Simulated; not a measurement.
# Band gap of CaSnO3 (R-3) from density functionals to GW

What gap does each level of theory give for CaSnO3 (R-3), and in what time?

Method: density functionals, hybrids and G0W0, plane waves, PAW.

Report form: the programs' logs are mostly left out.

In doubt: masses and optical values from hybrid runs of this build are listed as unsure (step 6), which bears on the screening that GW takes from such a start.

**1. The structure**

Symmetry: R-3, No. 148, trigonal system. Conventional cell: a = 5.487 Å, b = 5.487 Å, c = 15.287 Å, α = 90.00°, β = 90.00°, γ = 120.00°. Nearest to Ca lie 6 O at 2.29 to 2.57 Å. Sn has 6 O at 2.01 to 2.06 Å nearest. Nearest to O lie 2 Sn at 2.01 to 2.06 Å and 2 Ca at 2.29 to 2.57 Å. Farther neighbours and most contacts between anions are not listed.

The cell and positions come from the Crystallography Open Database and are kept as given unless a step says otherwise. The default PAW set here is soft_2. Its files were made with PBE.

**2. LDA on the 6×6×6 mesh**

Levels along a band path and on the mesh show where this functional puts the band edges.

This step: DFT, LDA, plane waves, PAW.

input.yaml reads:

```yaml
crystal:
  lattice:
    - [2.7435189152, 1.5839713842, 5.0955018022]
    - [-2.7435189152, 1.5839713842, 5.0955018022]
    - [0.0, -3.1679427685, 5.0955018022]
  atoms:
    - { symbol: Ca, position: [0.633, 0.633, 0.633] }
    - { symbol: Ca, position: [0.367, 0.367, 0.367] }
    - { symbol: Sn, position: [0.8447, 0.8447, 0.8447] }
    - { symbol: Sn, position: [0.1553, 0.1553, 0.1553] }
    - { symbol: O, position: [0.8, 0.04, 0.447] }
    - { symbol: O, position: [0.04, 0.447, 0.8] }
    - { symbol: O, position: [0.447, 0.8, 0.04] }
    - { symbol: O, position: [0.2, 0.96, 0.553] }
    - { symbol: O, position: [0.96, 0.553, 0.2] }
    - { symbol: O, position: [0.553, 0.2, 0.96] }
kpoints:
  mp_grid: { grid: [6, 6, 6] }
  band_path:
    path:
      - [[0.0, 0.0, 0.0], [-0.5, -0.5, -0.5], [-0.5, -0.23108797, -0.76891203]]
      - [[-0.23108797, 0.23108797, -0.5], [0.0, 0.0, -0.5], [0.0, 0.0, 0.0], [0.0, 0.36554398, -0.36554398]]
      - [[-0.36554398, 0.0, -0.63445602], [-0.5, 0.0, -0.5], [0.0, 0.0, 0.0]]
    npoints: 10
hamiltonian:
  xc: lda
scf:
  occupations: { method: fermi_dirac, width: 0.02 }
  n_extra_bands: 7
output:
  eigenvalues: true
  write_density: true
  write_potential: true
  elf: true
  volumetric_format: npy
```

Started as:

```
dft run input.yaml --threads 3 --pin off --max-ram 64512MiB --backend cuda --events-out ev --progress --plain --runs-dir out --devices 1 --max-vram 24GiB  # rebuilt from the run's record
```

Wall time 3 s (1 × NVIDIA H100 80GB HBM3 (shared by 3 runs) with 3 threads of AMD EPYC 7R13 (Zen 3), shared host); peak memory 1 GiB.

Numbers from this step:

```
filled bands         : 42
gap                  : 3.240 eV
valence top at       : k = (0.167, 0.333, -0.167)
conduction bottom at : Γ
least direct gap     : 3.586 eV
```

Over mesh and path the gap is 3.240 eV, from k = (0.167, 0.333, -0.167) to k = Γ. The least direct gap found is 3.586 eV, at k = Γ.

**3. LDA+SOC on the 6×6×6 mesh**

This run has two-component orbitals with spin-orbit coupling.

This step: DFT, LDA with spin-orbit coupling, plane waves, PAW.

input.yaml, the sections that differ from step 2:

```yaml
kpoints:
  mp_grid: { grid: [6, 6, 6] }
  band_path:
    path:
      - [0.0, 0.0, 0.0]
      - [-0.5, -0.5, -0.5]
      - [-0.5, -0.23108797, -0.76891203]
      - [-0.23108797, 0.23108797, -0.5]
      - [0.0, 0.0, -0.5]
      - [0.0, 0.36554398, -0.36554398]
      - [-0.36554398, 0.0, -0.63445602]
      - [-0.5, 0.0, -0.5]
      - [0.1666666667, 0.3333333333, -0.1666666667]
    npoints: 1
scf:
  occupations: { method: fixed }
  n_extra_bands: 14
magnetization:
  noncollinear: true
  spin_orbit: true
output:
  eigenvalues: true
# crystal, hamiltonian: as in step 2
```

The job ended after 8.8 s (1 × NVIDIA H100 80GB HBM3 (shared by 3 runs) with 3 threads; peak memory 1.1 GiB; 13 s of CPU time).

Numbers from this step:

```yaml
gap: 3.243 eV
valence_top_at: k = (0.167, 0.333, -0.167)
conduction_bottom_at: Γ
least_direct_gap: 3.583 eV
```

Over mesh and listed points the gap is 3.243 eV, from k = (0.167, 0.333, -0.167) to k = Γ. The least direct gap found is 3.583 eV, at k = Γ. LDA+SOC against LDA: 3.243 − 3.240 = +0.003 eV, with the same mesh, set of files (read in its fully relativistic form for the spin-orbit run) and cutoff, and both edges at the same k points. The spin-orbit run sees mesh and listed points alone, so its gap is an upper bound: the coupling can move an edge off these points, and the change over the zone, its sign included where it is small, is not known.

**4. HSE06 on the 4×4×4 mesh**

HSE06 mixes in a quarter of exact exchange at short range.

This step: DFT, HSE06, plane waves, PAW.

input.yaml, as its differences from that of step 3:

```diff
@@ -17,3 +17,3 @@
 kpoints:
-  mp_grid: { grid: [6, 6, 6] }
+  mp_grid: { grid: [4, 4, 4] }
   band_path:
@@ -31,10 +31,11 @@
 hamiltonian:
-  xc: lda
+  xc: hse06
 scf:
   occupations: { method: fixed }
-  n_extra_bands: 14
-magnetization:
-  noncollinear: true
-  spin_orbit: true
+  n_extra_bands: 7
 output:
   eigenvalues: true
+  write_density: true
+  write_potential: true
+  elf: true
+  volumetric_format: npy
```

Run time: 30 s. Hardware: 1 × NVIDIA H100 80GB HBM3 (shared by 3 runs) with 3 threads; peak memory 1.6 GiB.

Numbers from this step:

| Property | Result |
| --- | --- |
| gap | 5.028 eV |
| valence top at | k = (0.167, 0.333, -0.167) |
| conduction bottom at | Γ |
| least direct gap | 5.331 eV |
| exact-exchange fraction | 0.25 |

Over mesh and listed points the gap is 5.028 eV, from k = (0.167, 0.333, -0.167) to k = Γ. The least direct gap found is 5.331 eV, at k = Γ. On the 4×4×4 mesh alone the same run gives 5.038 eV, so that mesh misses an edge of HSE06: 5.038 − 5.028 = +0.010 eV. HSE06 against LDA: 5.028 − 3.240 = +1.788 eV. The runs also differ in mesh (6×6×6 and 4×4×4), so how much of this comes from the functional alone is not known.

**5. G0W0@LDA, 4×4×4 mesh, 1567 empty bands, screening to 300 eV, hard PAW files**

G0W0 replaces the xc potential by a self-energy built once from the orbitals of the start. Levels are corrected in the window of bands that the input names, at points of the mesh.

This step: G0W0 on LDA, plane waves, PAW.

input.yaml reads:

```yaml
crystal:
  lattice:
    - [2.7435189152, 1.5839713842, 5.0955018022]
    - [-2.7435189152, 1.5839713842, 5.0955018022]
    - [0.0, -3.1679427685, 5.0955018022]
  atoms:
    - { symbol: Ca, position: [0.633, 0.633, 0.633] }
    - { symbol: Ca, position: [0.367, 0.367, 0.367] }
    - { symbol: Sn, position: [0.8447, 0.8447, 0.8447] }
    - { symbol: Sn, position: [0.1553, 0.1553, 0.1553] }
    - { symbol: O, position: [0.8, 0.04, 0.447] }
    - { symbol: O, position: [0.04, 0.447, 0.8] }
    - { symbol: O, position: [0.447, 0.8, 0.04] }
    - { symbol: O, position: [0.2, 0.96, 0.553] }
    - { symbol: O, position: [0.96, 0.553, 0.2] }
    - { symbol: O, position: [0.553, 0.2, 0.96] }
kpoints:
  mp_grid: { grid: [4, 4, 4] }
hamiltonian:
  xc: lda
  pseudopotentials: { kind: paw, source: dft }
scf:
  occupations: { method: fixed }
gw:
  n_empty_bands: 1567
  ecut_chi: 300
  qp_bands: [v2, c2]
  qp_kpoints: band_edges
  screening: { model: contour_deformation }
```

Elapsed: 5 min, on 1 × NVIDIA H100 80GB HBM3 (shared by 3 runs) with 3 threads; peak memory 11 GiB; 9.9 min of CPU time.

Numbers from this step:

- bands summed: 1617
- RPA ε∞ on this mesh (eigenvalues): 3.393, 3.773, 3.773
- plane waves in the screening matrix: 1581
- G0W0 gap over the corrected points: 5.308 eV
- k of the valence top: 0, 0.25, 0.25
- k of the conduction bottom: 0, 0, 0
- starting gap on the mesh: 3.271 eV
- Z at the valence top: 0.7566
- Z at the conduction bottom: 0.8259
- least direct G0W0 gap over the corrected points: 5.606 eV

Over all 14 irreducible mesh points the G0W0 gap is 5.308 eV, from k = (0.000, 0.250, 0.250) to k = Γ. The LDA gap of this run on the mesh is 3.271 eV. Other states bound it: the two that bound the G0W0 gap lie 3.281 eV apart in LDA, so state for state the correction is 5.308 − 3.281 = +2.027 eV, while gap against gap it is 5.308 − 3.271 = +2.037 eV.

**6. G0W0@HSE06, 4×4×4 mesh, 853 empty bands, screening to 200 eV, hard PAW files**

This step: G0W0 on HSE06, plane waves, PAW.

input.yaml, as its differences from that of step 5:

```diff
@@ -19,3 +19,3 @@
 hamiltonian:
-  xc: lda
+  xc: hse06
   pseudopotentials: { kind: paw, source: dft }
@@ -24,4 +24,4 @@
 gw:
-  n_empty_bands: 1567
-  ecut_chi: 300
+  n_empty_bands: 853
+  ecut_chi: 200
   qp_bands: [v2, c2]
```

Wall time 7 min (1 × NVIDIA H100 80GB HBM3 (shared by 3 runs) with 3 threads); peak memory 6.1 GiB; 11 min of CPU time.

This step gave:

| Item | Value |
| --- | --- |
| bands summed | 903 |
| RPA ε∞ on this mesh (eigenvalues) | 2.756, 3.017, 3.017 |
| plane waves in the screening matrix | 851 |
| G0W0 gap over the corrected points | 6.039 eV |
| k of the valence top | 0, 0.25, 0.25 |
| k of the conduction bottom | 0, 0, 0 |
| starting gap on the mesh | 5.045 eV |
| Z at the valence top | 0.7981 |
| Z at the conduction bottom | 0.8581 |
| least direct G0W0 gap over the corrected points | 6.354 eV |

Over all 14 irreducible mesh points the G0W0 gap is 6.039 eV, from k = (0.000, 0.250, 0.250) to k = Γ. The HSE06 gap of this run on the mesh is 5.045 eV. The two states that bound the G0W0 gap lie that far apart at the start, so the correction of the gap is 6.039 − 5.045 = +0.994 eV. G0W0@HSE06 against G0W0@LDA with 903 bands (a further run, in the table below): 6.039 − 5.238 = +0.801 eV, with the same mesh, files and cutoffs, and both edges at the same k points.

**7. All levels together**

Each gap is the least one over the points named; times are wall times on shared hosts, not benchmarks. A G0W0 time includes the run's own self-consistent start. Runs with listed points see these and the mesh alone, so an edge that moves elsewhere is missed. Rows marked * are further runs, not shown as steps, whose inputs differ from the G0W0 step on the same start in the columns given; solver thresholds can differ too.

```tsv
level	mesh	files, cutoff	bands summed, screening	points	gap (eV)	valence top	conduction bottom	least direct gap (eV)	time
LDA	6×6×6	soft_2 PAW, 420 eV	-	mesh and path	3.240	(0.167, 0.333, -0.167)	Γ	3.586	3 s
LDA+SOC	6×6×6	soft_2 PAW, 420 eV	-	mesh and listed points	3.243	(0.167, 0.333, -0.167)	Γ	3.583	8.8 s
HSE06	4×4×4	soft_2 PAW, 420 eV	-	mesh and listed points	5.028	(0.167, 0.333, -0.167)	Γ	5.331	30 s
G0W0@LDA*	4×4×4	hard PAW, 930 eV	446, 120 eV	all 14 irreducible mesh points	5.094	(0.000, 0.250, 0.250)	Γ	5.410	53 s
G0W0@LDA*	4×4×4	hard PAW, 930 eV	903, 200 eV	all 14 irreducible mesh points	5.238	(0.000, 0.250, 0.250)	Γ	5.544	2.1 min
G0W0@LDA	4×4×4	hard PAW, 930 eV	1617, 300 eV	all 14 irreducible mesh points	5.308	(0.000, 0.250, 0.250)	Γ	5.606	5 min
G0W0@HSE06	4×4×4	hard PAW, 930 eV	903, 200 eV	all 14 irreducible mesh points	6.039	(0.000, 0.250, 0.250)	Γ	6.354	7 min
```

**8. Results**

```yaml
lda_over_mesh_and_path: 3.240 eV
lda_soc_over_mesh_and_listed_points: 3.243 eV
hse06_over_mesh_and_listed_points: 5.028 eV
g0w0_lda_1617_bands_4x4x4_over_all_14_irreducible_mesh_points: 5.308 eV
g0w0_hse06_over_all_14_irreducible_mesh_points: 6.039 eV
known_limits: finite bands, screening cutoff and k mesh; no spin-orbit coupling in G0W0
```

The rows run from 3.240 eV (LDA) to 6.039 eV (G0W0@HSE06). They differ in mesh, files, plane-wave cutoff, bands and screening cutoff of G0W0 and the points over which the gap was sought as well as in level, so only pairs that share these are like for like. LDA+SOC against LDA: 3.243 − 3.240 = +0.003 eV, with the same mesh, set of files (read in its fully relativistic form for the spin-orbit run) and cutoff, and both edges at the same k points. The spin-orbit run sees mesh and listed points alone, so its gap is an upper bound: the coupling can move an edge off these points, and the change over the zone, its sign included where it is small, is not known. G0W0@HSE06 against G0W0@LDA with 903 bands: 6.039 − 5.238 = +0.801 eV, with the same mesh, files and cutoffs, and both edges at the same k points. G0W0@LDA (1617 bands, 4×4×4) moves the gap of its own start on the mesh by 5.308 − 3.271 = +2.037 eV, with other states at the edges (they lie 3.281 eV apart at the start). Over mesh and path, LDA puts the valence top at k = (0.167, 0.333, -0.167), where no G0W0 correction was computed. The G0W0 gap over the whole zone is therefore not known from this run; at its settings it can only be equal to or under the 5.308 eV found, and no correction is carried over from another point. For the start itself the gap is 3.240 eV over mesh and path and 3.271 eV on the mesh of the G0W0 run, in runs that differ in mesh (6×6×6 and 4×4×4), files (soft_2 PAW and hard PAW) and plane-wave cutoff (420 eV and 930 eV). G0W0@HSE06 moves the gap of its own start on the mesh by 6.039 − 5.045 = +0.994 eV, between the same two levels. Over mesh and listed points, HSE06 puts the valence top at k = (0.167, 0.333, -0.167), where no G0W0 correction was computed. The G0W0 gap over the whole zone is therefore not known from this run; at its settings it can only be equal to or under the 6.039 eV found, and no correction is carried over from another point. For the start itself the gap is 5.028 eV over mesh and listed points and 5.045 eV on the mesh of the G0W0 run, in runs that differ in files (soft_2 PAW and hard PAW) and plane-wave cutoff (420 eV and 930 eV). What spin-orbit coupling does to the G0W0 levels was not computed, so no sum with the G0W0 gap is formed. For G0W0@LDA: from 446 bands and 120 eV to 1617 bands and 300 eV the gap moves by 5.308 − 5.094 = +0.214 eV (rung by rung 5.094, 5.238, 5.308 eV); bands and screening cutoff rise together, so their parts are not told apart. A line in one over the bands through the two highest rungs gives 5.308 + (5.308 − 5.238) × 903 / (1617 − 903) = 5.397 eV, and through the pair below 5.238 + (5.238 − 5.094) × 446 / (903 − 446) = 5.379 eV. The two agree within 0.03 eV and the same two states bound the gap in each rung, so 5.397 eV is taken as an estimate of the limit on this mesh. The other G0W0 rows are shown at one basis each (903 bands), so their distance from the limit is not known here. The G0W0 runs are scalar-relativistic. No pair of G0W0 runs that differ in the mesh alone is shown (4×4×4 is a supercell whose nearest images lie 22 Å apart), so the error from the mesh is not known here. G0W0 is shown with one set of atomic data (hard PAW), so the error from the files is not known here.

[Paths, hosts, dates, memory and timing lines, banners, echoed tables and standing remarks are left out of the program output.]

[Logs are printed without paths, hosts, clocks, repeated set-up lines and the standing remarks that a program may print on its own settings, such as how far it seeks lower states.]

[Runs of the session that timed out or met a known fault of the program may be left out.]

[Cells called generated may have been cut or substituted from an entry of the Crystallography Open Database or the Materials Project.]

[Hosts, paths, dates, database ids (printed as entryN), source tags and the programs' standing remarks are cut or masked in the printed files.]

[Where an RPA ε∞ is given, it is that of the G0W0 mesh and is not shown converged in it. Names of k-points follow the symmetry that the program found, which can be lower than the space group named. Band edges on a path are those of the sampled points; other points can move an edge, and change direct to indirect where valleys lie close.]

[Hybrid gaps are those of their k-mesh and are not shown converged in it.]
